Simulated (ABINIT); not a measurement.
# Iridium: vibrational entropy S against temperature, fitted and tested on a withheld row

The database entry behind the starting cell differs from later determinations by our own check (0.1 to 0.3 % short, probably kX units), so it need not match the best structure at ambient conditions.

System: Iridium, 1 Ir in the cell, space group Fm-3m. Cell as run: a = 2.692, b = 2.692, c = 2.692 Å, angles 60.0, 60.0, 60.0°, 1 atoms. From the study “Iridium (Fm-3m): phonons and their coupling to the electrons”.

Method: DFT LDA, scalar-relativistic, plane waves, PseudoDojo norm-conserving pseudopotentials (ABINIT 10.8.3). Settings shared by all rows: cutoff 30 Ha, 12×12×12 k-mesh, nonlocal form Legendre, Gaussian occupations, smearing width 0.01 Ha, 4×4×4 q-mesh, DOS mesh 20×20×20. The electron-phonon coupling of Iridium (Fm-3m) is weak, λ = 0.50 with ω_log = 220 K, which gives an estimated Tc of 1.6 K at μ* = 0.13; the meshes were not tested. The base run prints -0.47 GPa, mostly the error of a finite basis; the relaxation, with a smoothed and higher cutoff, had brought the cell to rest. These are harmonic frequencies at zero temperature: anharmonic shifts and linewidths and thermal expansion are left out. Spin-orbit coupling is left out, which can matter for the heavy elements here.

Harmonic thermodynamic functions per atom, summed over the density of states scaled to three modes an atom; melting is ignored.

Results; the value marked ? is withheld:

| temperature (K) | vibrational entropy S (J/mol-atom/K) |
| --- | --- |
| 0 | 0.00 |
| 50 | 2.27 |
| 100 | 10.39 |
| 200 | 24.26 |
| 300 | 33.66 |
| 400 | 40.58 |
| 500 | 46.02 |
| 600 | ? |
| 700 | 54.31 |
| 800 | 57.62 |
| 900 | 60.54 |
| 1000 | 63.15 |

**Question.** What vibrational entropy S should the row at temperature = 600 K hold? Fit a suitable law to the other rows.

**Law.** At high temperature the harmonic entropy is S = 3R [ln(T/θ₀) + 1] + b/T², with kθ₀ the geometric mean of ħω, so S − 3R ln T is a straight line in 1/T² (3R = 24.943 J/(mol K), T in K). Only rows from 300 K up are used. In symbols, S − 3R ln T = c0 + c1 (10⁴/T²), with vibrational entropy S in J/mol-atom/K.

**Fit.** Least squares on 7 rows: the means are 0.0388556 for 10⁴/T² and -108.996 for S − 3R ln T; the sums about the means are Sxx = 0.00819644 and Sxy = 0.0436752. So c1 = Sxy/Sxx = 5.3286 and c0 = -108.996 − c1 × 0.0388556 = -109.203.

| temperature (K) | 10⁴/T² | S − 3R ln T | computed | fit | computed − fit |
| --- | --- | --- | --- | --- | --- |
| 300 | 0.11111 | -108.6117 | 33.66 | 33.661 | -0.001 |
| 400 | 0.0625 | -108.8675 | 40.58 | 40.578 | 0.002 |
| 500 | 0.04 | -108.9935 | 46.02 | 46.024 | -0.004 |
| 700 | 0.020408 | -109.0962 | 54.31 | 54.312 | -0.002 |
| 800 | 0.015625 | -109.1169 | 57.62 | 57.617 | 0.003 |
| 900 | 0.012346 | -109.1349 | 60.54 | 60.538 | 0.002 |
| 1000 | 0.01 | -109.1529 | 63.15 | 63.153 | -0.003 |

The intercept is 3R (1 − ln θ₀), so θ₀ = exp(1 − c0/3R) = 217 K, or 151 cm⁻¹.

**Prediction.** At temperature = 600 K, 10⁴/T² = 0.027778, the fit gives S − 3R ln T = -109.0550, so the law predicts 50.506 J/mol-atom/K. The computed value is 50.50 J/mol-atom/K, within one unit of its last digit of the prediction. The row lies between fitted rows, so this is an interpolation.

Wall times in the study that this comes from, which may hold more runs than are used here (ABINIT, LDA, Ir, 1 atom, k-mesh 12×12×12, cutoff 30 Ha), on shared hosts:

| run | q-mesh | hardware | wall time |
| --- | --- | --- | --- |
| single point | – | 4 MPI ranks of Arm Neoverse V2 | 8.1 s |
| phonons by linear response | 4×4×4 | 4 MPI ranks of Arm Neoverse V2 | 31 min |
| phonon density of states | 4×4×4 | 1 thread of Arm Neoverse V2 | 0.66 s |

Each time is that of one step. Some steps read the files of earlier runs, which need not all be listed here.

[Hosts, paths, dates, database ids (printed as entryN), source tags and the programs' standing remarks are cut or masked in the printed files.]
